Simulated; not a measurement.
# Collinear magnetic orders of MnSe in P4/nmm, not its usual structure

Aim: find out whether MnSe in P4/nmm, not its usual structure carries moments, and which collinear order costs least.

Calculated with an electronic-structure code; PBEsol with U = 4 eV on Mn d; plane-wave spin-polarised DFT, collinear, default PAW files, self-consistent single point.

## 1. The starting structure

Symmetry: P4/nmm, No. 129, tetragonal system. Conventional cell: a = 3.613 Å, b = 3.613 Å, c = 6.246 Å, α = 90.00°, β = 90.00°, γ = 90.00°. Mn has 4 Se at 2.39 Å and 4 Mn at 2.55 Å nearest. Nearest to Se lie 4 Mn at 2.39 Å. Farther neighbours and most contacts between anions are not listed.

## 2. Start 1: ferro ++

A self-consistent run from these starting moments shows which magnetic state they lead to.

All moments start parallel, the simplest order.

Contents of input.yaml:

```yaml
crystal:
  lattice:
    - [3.613289, 0.0, 0.0]
    - [0.0, 3.613289, 0.0]
    - [0.0, 0.0, 6.246356]
  atoms:
    - { symbol: Mn, position: [0.0, 0.0, 0.0], spin: 4.5 }
    - { symbol: Mn, position: [0.5, 0.5, 0.0], spin: 4.5 }
    - { symbol: Se, position: [0.5, 0.0, 0.750317] }
    - { symbol: Se, position: [0.0, 0.5, 0.249683] }
magnetization:
  spin_polarized: true
kpoints:
  mp_grid: { grid: [8, 8, 6] }
hamiltonian:
  xc: pbesol
  hubbard: { sites: [{ species: Mn, l: d, u_eff: 4.0 }] }
scf:
  occupations: { method: fermi_dirac, width: 0.02 }
  lower_state_search: "off"
checkpoint:
  write: ground.run
  compress: false
  write_wavefunctions: false
  write_every: 100000
```

On the command line:

```sh
> dft run input.yaml --threads 2 --pin off --max-ram 5120MiB --backend cpu --events-out ev --progress --plain --runs-dir out
```

Numbers of over 12 decimals in the logs are rounded to 6 here.

Log:

```text
Mn: projections on atomic orbitals take those of the free atom [Ne] 3s2 3p6 3d5 4s2, of charge +0.00 (hamiltonian.pseudopotentials.projection_atoms); the dataset's partial waves leave at most 9.0e-7 of an orbital's norm unspanned inside its sphere
Se: projections on atomic orbitals take those of the free atom [Ar] 3d10 4s2 4p4, of charge +0.00 (hamiltonian.pseudopotentials.projection_atoms); the dataset's partial waves leave at most 2.3e-6 of an orbital's norm unspanned inside its sphere
Engine: dft, aarch64-unknown-linux-gnu
Pseudopotentials: kind: paw
Pseudopotential: Mn, paw, valence charge 15, recommended cutoff 420 eV (normal), Mn.paw
Pseudopotential: Se, paw, valence charge 16, recommended cutoff 420 eV (normal), Se.paw
Functional definition: PBEsol
  exchange = pbesol_x
  correlation = pbesol_c
Crystal: 4 atoms, lattice volume = 81.552 Å³
Basis set: ecut = 420 eV, 1573 PW (Γ)
Bands: 43, of which v1, the nominal top of the filled ones, is band 31 counted from 1 (30 counted from 0)
Symmetry: 16 space group operations
Space group: P4/nmm (ITA 129), of the structure as read, at distance tolerance 4.3e-5 Å
Magnetic group: BNS 129.411 (UNI 1071), of the structure as read, at distance tolerance 4.3e-5 Å
k-points: 60 of 384
Non-local potential: Mn, projectors of the file, l = 0: 3, l = 1: 2, l = 2: 3, l = 3: 1
Non-local potential: Se, projectors of the file, l = 0: 2, l = 1: 2, l = 2: 3, l = 3: 1
PAW form: soft (Blöchl's): semilocal exchange-correlation on the pseudo side does not see the compensation charge
PAW frozen core: Mn, regenerated for the run's functional, and the local potential with it (the file was generated under x = pbe(κ = 0.804, μ = 0.219515), c = pbe(β = 0.066725))
PAW frozen core: Se, regenerated for the run's functional, and the local potential with it (the file was generated under x = pbe(κ = 0.804, μ = 0.219515), c = pbe(β = 0.066725))
PAW one-centre angular grid: Mn, 590 points (default); XC on 64 Gauss nodes
PAW one-centre angular grid: Se, 590 points (default); XC on 64 Gauss nodes
Initial density: superposition of atomic densities (chi_scale 0.1, normalization cell, long waves kept (reshape's long-wave potential 0.25 eV rms))
Starting moments: Σ|m| = 9 μB on 2 of 4 sites
Initial wavefunctions: pseudopotential atomic-orbital guess
Functional: x = pbesol(κ = 0.804, μ = 0.123457), c = pbesol(β = 0.046)
SCF iter   1: F=—  HF=-18596.005676 eV  |F-HF|=—  |Δ(HF+E_count)|=         —  Δρ=2.31e-1 (↑8.09e-2 ↓2.31e-1)  dr2=1.41e2  dr2_m=5.73e0  M=4.411 μB ∫|m|=5.501 μB  β_m=0.30  ethr=3.10e-3  ⟨swp⟩=7.7  Hψ=21331  notcnv=0
preconditioner: auto → Kerker (q_TF=auto, 2.606 Å⁻¹)  [metal: Δε(μ)=0.009 eV  Ē_g=11.510 eV  σ=0.020 eV  W_gap=0.12  n_scr=20 (ndim 8)  ℏωp=21.0 eV  f_vac=0.131  D(μ)=5.73/eV (n_scr^D=58)]
spin=Collinear: Kerker preconditioning applied to the charge; magnetization (m = ρ↑ − ρ↓) channel mixes plain (no charge-response kernel on spin).
SCF iter   2: F=—  HF=-18584.804002 eV  |F-HF|=—  |Δ(HF+E_count)|=    1.12e1  Δρ=4.85e-2 (↑4.31e-2 ↓4.85e-2)  dr2=1.56e1  dr2_m=8.16e-1  M=7.264 μB ∫|m|=7.643 μB  β_m=0.30  ethr=3.10e-3  ⟨swp⟩=4.1  Hψ=13059  notcnv=0  defer=575
SCF iter   3: F=—  HF=-18583.303217 eV  |F-HF|=—  |Δ(HF+E_count)|=    1.50e0  Δρ=3.41e-2 (↑3.32e-2 ↓3.41e-2)  dr2=8.46e0  dr2_m=4.50e-1  M=7.638 μB ∫|m|=7.943 μB  β_m=0.30  ethr=3.10e-3  ⟨swp⟩=3.2  Hψ=8027  notcnv=0  defer=521
SCF iter   4: F=—  HF=-18581.799282 eV  |F-HF|=—  |Δ(HF+E_count)|=    1.50e0  Δρ=1.56e-2 (↑1.56e-2 ↓1.10e-2)  dr2=7.51e-1  dr2_m=2.31e-2  M=8.572 μB ∫|m|=8.695 μB  β_m=0.30  ethr=3.10e-3  ⟨swp⟩=4.0  Hψ=11144  notcnv=0  defer=524
Mixer restart at iter 4: flushing history
spin-set hold released at iteration 4 (the charge has settled, or the pull on large starting moments outlasts its swing): the magnetisation degrees of freedom join the quasi-Newton model from the next iteration; the mixer history was flushed
SCF iter   5: F=—  HF=-18581.769917 eV  |F-HF|=—  |Δ(HF+E_count)|=   2.94e-2  Δρ=1.24e-2 (↑1.24e-2 ↓8.66e-3)  dr2=5.34e-1  dr2_m=1.42e-2  M=8.576 μB ∫|m|=8.708 μB  β_m=0.65  ethr=1.21e-3  ⟨swp⟩=2.4  Hψ=6966  notcnv=0  defer=466
SCF iter   6: F=—  HF=-18581.688239 eV  |F-HF|=—  |Δ(HF+E_count)|=   8.17e-2  Δρ=5.08e-3 (↑4.56e-3 ↓5.08e-3)  dr2=2.00e-1  dr2_m=1.21e-3  M=8.513 μB ∫|m|=8.701 μB  β_m=0.69  ethr=8.61e-4  ⟨swp⟩=2.6  Hψ=7400  notcnv=0  defer=466
SCF iter   7: F=—  HF=-18581.680918 eV  |F-HF|=—  |Δ(HF+E_count)|=   7.32e-3  Δρ=3.22e-3 (↑2.11e-3 ↓3.22e-3)  dr2=1.06e-1  dr2_m=9.67e-4  M=8.506 μB ∫|m|=8.697 μB  β_m=0.85  ethr=3.22e-4  ⟨swp⟩=2.3  Hψ=6730  notcnv=0  defer=456
SCF iter   8: F=—  HF=-18581.675376 eV  |F-HF|=—  |Δ(HF+E_count)|=   5.54e-3  Δρ=1.87e-3 (↑8.09e-4 ↓1.87e-3)  dr2=1.20e-2  dr2_m=7.31e-4  M=8.399 μB ∫|m|=8.639 μB  β_m=0.90  ethr=1.71e-4  ⟨swp⟩=2.9  Hψ=7252  notcnv=0  defer=456
SCF iter   9: F=—  HF=-18581.677829 eV  |F-HF|=—  |Δ(HF+E_count)|=   2.45e-3  Δρ=8.10e-4 (↑8.10e-4 ↓7.15e-4)  dr2=1.19e-3  dr2_m=4.25e-5  M=8.384 μB ∫|m|=8.637 μB  β_m=0.82  ethr=1.93e-5  ⟨swp⟩=2.9  Hψ=9617  notcnv=0  defer=456
SCF iter  10: F=—  HF=-18581.676995 eV  |F-HF|=—  |Δ(HF+E_count)|=   8.34e-4  Δρ=3.90e-4 (↑2.52e-4 ↓3.90e-4)  dr2=1.70e-4  dr2_m=4.54e-5  M=8.367 μB ∫|m|=8.628 μB  β_m=0.91  ethr=1.92e-6  ⟨swp⟩=2.0  Hψ=9020  notcnv=0  defer=456
SCF iter  11: F=—  HF=-18581.677117 eV  |F-HF|=—  |Δ(HF+E_count)|=   1.22e-4  Δρ=3.11e-4 (↑1.19e-4 ↓3.11e-4)  dr2=9.08e-5  dr2_m=2.31e-5  M=8.356 μB ∫|m|=8.622 μB  β_m=0.95  ethr=2.74e-7  ⟨swp⟩=2.5  Hψ=7900  notcnv=0  defer=456
SCF iter  12: F=—  HF=-18581.677175 eV  |F-HF|=—  |Δ(HF+E_count)|=   5.77e-5  Δρ=1.26e-4 (↑1.26e-4 ↓2.90e-5)  dr2=1.96e-5  dr2_m=2.73e-6  M=8.345 μB ∫|m|=8.615 μB  β_m=0.98  ethr=1.46e-7  ⟨swp⟩=2.2  Hψ=7957  notcnv=0  defer=456
SCF iter  13: F=—  HF=-18581.677175 eV  |F-HF|=—  |Δ(HF+E_count)|=   8.14e-8  Δρ=3.10e-5 (↑3.10e-5 ↓1.07e-5)  dr2=1.25e-6  dr2_m=1.14e-7  M=8.343 μB ∫|m|=8.614 μB  β_m=0.99  ethr=3.17e-8  ⟨swp⟩=2.1  Hψ=6147  notcnv=0  defer=456
SCF iter  14: F=-18581.677175 eV  HF=-18581.677175 eV  |F-HF|=2.82e-8  |Δ(HF+E_count)|=   1.19e-7  Δρ=4.19e-6 (↑4.17e-6 ↓4.19e-6)  dr2=7.78e-8  dr2_m=2.93e-10  M=8.343 μB ∫|m|=8.614 μB  ethr=1.61e-10  ⟨swp⟩=9.5  Hψ=23212  notcnv=0
SCF 1 converged in 14 iterations: F = -18581.677175 eV  dr2 = 7.78e-8
  greatest PAW one-centre occupation: 1.004 electrons in one spin orbital (limit 2), on the Mn atom at site 1 (counted from 0), in its partial waves of l = 1
SCF converged after 14 iterations
Magnetization: 8.3426 μB (35.1713 up, 26.8287 down)
Absolute magnetization: 8.6144 μB (∫|ρ↑−ρ↓|, with the PAW one-centre terms)
Spin contamination: 0.2380 ħ² per cell (⟨S²⟩ above its minimum at these occupations)
Per-site moments (μB) at R_I (Å): [(3.715548, 0.984514), (3.715548, 0.984514), (-0.026894, 0.984514), (-0.026894, 0.984514)]
Free energy (F): -18581.677175 eV
Harris-Foulkes:  -18581.677175 eV  (|F-HF|=2.82e-8)
Internal energy: -18581.674106 eV  (E = F + TS)
E sigma→0 (E₀):  -18581.675640 eV
Entropy (-TS):   -0.003070 eV (-0.767 meV/atom)
Fermi energy:    10.102368 eV
--- Per-component energies (eV) ---
  E_band       = -1359.503027
  E_kinetic    = 853.905158
  E_local      = -11532.610072  (includes V_loc(G=0)·N_el)
  E_nonlocal   = -680.816376
  E_hartree    = 5338.793810
  E_xc         = -434.309210
  E_vxc        = -488.809547  (∫ρ·V_xc dr)
  E_hubbard    = 2.973496  (on-site DFT+U / exact-exchange correction)
  E_vhub       = -16.575554  (the Hubbard potential's part of the band-sum identity)
  E_paw        = -6285.698615  (= ΣΔE_a)
  E_vpaw       = -172.173718  (= ΣTr[D̂ρ^β])
  E_aug_tail   = -0.001148  (compensation charges beyond the density's cutoff)
  E_ewald      = -5846.267349
  E_core_change = 2.356201  (= ΣΔE_core)
  E_smearing   = -0.003070  (= −TS)
  E_closure    = -0.000000  (closes the sum)
  Σ components = -18581.677175   (vs F -18581.677175, Δ=0.00e0)
Occupation matrices written to <dir>
```

Wall time 21 s (2 threads of Arm Neoverse V2, shared host); peak memory 0.61 GiB.

Site moment by atom:

```csv
atom,site moment (μB)
Mn1,3.72
Mn2,3.72
Se3,-0.03
Se4,-0.03
```

The run ends ferromagnetic, with moments up to 3.72 μB.

## 3. Order 2, typed as antiferro +−

Now an order with opposed moments, at the same cutoff and smearing.

Changes to input.yaml since step 2:

```diff
@@ -7,3 +7,3 @@
     - { symbol: Mn, position: [0.0, 0.0, 0.0], spin: 4.5 }
-    - { symbol: Mn, position: [0.5, 0.5, 0.0], spin: 4.5 }
+    - { symbol: Mn, position: [0.5, 0.5, 0.0], spin: -4.5 }
     - { symbol: Se, position: [0.5, 0.0, 0.750317] }
@@ -25 +25,6 @@
   write_every: 100000
+output:
+  write_density: true
+  write_potential: true
+  elf: true
+  volumetric_format: npy
```

Log:

```text
[...]
Crystal: 4 atoms, lattice volume = 81.552 Å³
Basis set: ecut = 420 eV, 1573 PW (Γ)
Bands: 43, of which v1, the nominal top of the filled ones, is band 31 counted from 1 (30 counted from 0)
Symmetry: 8 space group operations
[...]
k-points: 60 of 384 (time reversal used)
[...]
Starting moments: Σ|m| = 9 μB on 2 of 4 sites
Starting magnetic order: antiferromagnet; an inversion exchanges its spin sublattices: spin-degenerate at every k-point
[...]
SCF iter   1: F=—  HF=-18596.384294 eV  |F-HF|=—  |Δ(HF+E_count)|=         —  Δρ=1.66e-1 (↑1.66e-1 ↓1.66e-1)  dr2=1.32e2  dr2_m=4.96e0  M=0.000 μB ∫|m|=5.526 μB  β_m=0.30  ethr=3.10e-3  ⟨swp⟩=6.4  Hψ=20533  notcnv=0  defer=54
[...]
SCF iter   2: F=—  HF=-18586.156986 eV  |F-HF|=—  |Δ(HF+E_count)|=    1.02e1  Δρ=4.11e-2 (↑4.10e-2 ↓4.11e-2)  dr2=1.32e1  dr2_m=5.74e-1  M=0.000 μB ∫|m|=7.785 μB  β_m=0.30  ethr=3.10e-3  ⟨swp⟩=4.4  Hψ=12962  notcnv=0  defer=692
[...]
spin=Collinear: Resta preconditioning applied to the charge; magnetization (m = ρ↑ − ρ↓) channel mixes plain (no charge-response kernel on spin).
SCF iter   3: F=—  HF=-18584.176054 eV  |F-HF|=—  |Δ(HF+E_count)|=    1.98e0  Δρ=2.68e-2 (↑2.68e-2 ↓2.68e-2)  dr2=4.88e0  dr2_m=2.38e-1  M=0.000 μB ∫|m|=8.036 μB  β_m=0.30  ethr=3.10e-3  ⟨swp⟩=3.4  Hψ=8356  notcnv=0  defer=730
[...]
SCF iter  15: F=-18583.133494 eV  HF=-18583.133494 eV  |F-HF|=5.64e-8  |Δ(HF+E_count)|=   1.27e-8  Δρ=3.41e-6 (↑3.41e-6 ↓3.35e-6)  dr2=5.79e-8  dr2_m=1.36e-10  M=0.000 μB ∫|m|=8.468 μB  ethr=7.56e-12  ⟨swp⟩=1.6  Hψ=15473  notcnv=0
SCF 1 converged in 15 iterations: F = -18583.133494 eV  dr2 = 5.79e-8
[...]
SCF converged after 15 iterations
an eigenvalue changed by more than its tolerance at an iteration that met the thresholds in force, so the SCF went on 2 times, its first undamped step at iteration 14: the last check found none over its tolerance
Magnetization: 0.0000 μB (31.0000 up, 31.0000 down)
Absolute magnetization: 8.4697 μB (∫|ρ↑−ρ↓|, with the PAW one-centre terms)
[...]
Per-site moments (μB) at R_I (Å): [(3.792465, 0.984514), (-3.792464, 0.984514), (-2.202559541393702e-7, 0.984514), (-2.2025595376370605e-7, 0.984514)]
Free energy (F): -18583.133494 eV
[...]
Internal energy: -18583.133494 eV  (E = F + TS)
E sigma→0 (E₀):  -18583.133494 eV
Fermi energy:    10.398071 eV
[...]
--- Band table (eV; the first three rows and the last of 120) ---
  k-point 0 ↑: bands = [... 27 lower, 7.6077, 9.1821, 9.7291, 9.7291, 11.5067, 11.8163, 12.5084, 12.7790, ... 8 higher]
  k-point 1 ↑: bands = [... 27 lower, 7.6333, 8.8653, 9.7053, 9.7053, 11.6570, 11.8461, 12.5085, 13.0016, ... 8 higher]
  k-point 2 ↑: bands = [... 27 lower, 7.6862, 8.2678, 9.6557, 9.6557, 11.7995, 11.9294, 12.5086, 13.5464, ... 8 higher]
  k-point 59 ↓: bands = [... 27 lower, 6.6487, 6.9776, 6.9776, 7.0406, 11.2951, 11.2951, 12.4405, 12.4735, ... 8 higher]
Occupation matrices written to <dir>
```

Wall time 43 s (2 threads); peak memory 0.61 GiB; 86 s of CPU time.

Site moment by atom:

```csv
atom,site moment (μB)
Mn1,3.79
Mn2,-3.79
Se3,0.00
Se4,0.00
```

The run ends antiferromagnetic, with moments up to 3.79 μB, 364 meV an atom below the first run in free energy.

Spin density in the ac plane at fractional y = 0.000, with atoms of Mn and Se within 0.2 Å of it.

Ten even steps from '_' (0.0 e/Å³) to '@' (7.4 e/Å³), each cell a mean:
```
##==..__________________::++
--::____________________..::
____________________________
____________________________
____________________________
____________________________
____________________________
____________________________
____________________________
____________________________
____________________________
____________________________
____________________________
____________________________
____________________________
____________________________
____________________________
____________________________
____________________________
____________________________
____________________________
::..______________________..
**==..__________________::==
@@**::__________________--##
```
Columns run along a (3.6 Å), rows up along c (6.2 Å). Atoms in or near the plane, at fractional coordinates: Mn at (0.00, 0.00), Se at (0.50, 0.75).

Valence density in the ac plane at fractional y = 0.000, with atoms of Mn and Se within 0.2 Å of it. It is the smooth field of the valence electrons, not physical close to the nuclei.

Ten steps, logarithmic in the rise over the least value, from '_' (0 e/Å³) to '@' (39 e/Å³), each cell a mean:
```
%%##++::..............--**##
**++--::..............::==**
----::....::::::::::....::--
........::--++++==--::......
____....--++##%%##==::....__
____..::--**@@@@%%++--....__
______..--++%%@@##==::..____
______..::==++**++--::..____
______....::------::..______
__________..........________
____________________________
____________________________
____________________________
____________________________
____________________________
____________________________
____________________________
____________________________
____________________________
....______________________..
::::..________________....::
**++--..______________::--++
%%##++::..__________..--++##
@@%%**::..__________..--**%%
```
Columns run along a (3.6 Å), rows up along c (6.2 Å). Atoms in or near the plane, at fractional coordinates: Mn at (0.00, 0.00), Se at (0.50, 0.75).

ELF in the ac plane at fractional y = 0.000, with atoms of Mn and Se within 0.2 Å of it. It is the smooth field of the valence electrons, not physical close to the nuclei.

Ten even steps from '_' (0.01) to '@' (0.89), each cell a mean:
```
@@%%++::::==++++++--::--**%%
##**--::--********++--::==**
----::--**##########++::::--
....--**%%##**++**%%%%++::..
..::++%%%%**--::==##%%##==::
..--**%%%%**::..--##%%%%++::
..--**%%%%##==--++%%%%%%++::
__::**%%@@%%####%%@@@@%%++..
__..++%%@@@@@@@@@@@@@@##==..
____--##%%@@@@@@@@@@%%**::__
____..==**%%@@@@@@%%**--..__
______..--++**##**==::______
__________....::..__________
____________________________
____________________________
____________________________
..__________________________
......________________......
..........__________........
............______..........
::::......................::
**++--::..............::==**
@@%%++::..::::::::::..--**%%
@@@@**::..::------::..--##@@
```
Columns run along a (3.6 Å), rows up along c (6.2 Å). Atoms in or near the plane, at fractional coordinates: Mn at (0.00, 0.00), Se at (0.50, 0.75).

[end of part 1 of 2]

[Logs and program files are shortened in this print: banners, set-up blocks, solver, clock and traceback lines can be left out without a mark of their own.]

[Logs are printed without paths, hosts, clocks, repeated set-up lines and the standing remarks that a program may print on its own settings, such as how far it seeks lower states.]

[Hosts, paths, dates, database ids (printed as entryN), source tags and the programs' standing remarks are cut or masked in the printed files.]

[Where a cell is said to come from a database of computed structures, the database is the Materials Project.]
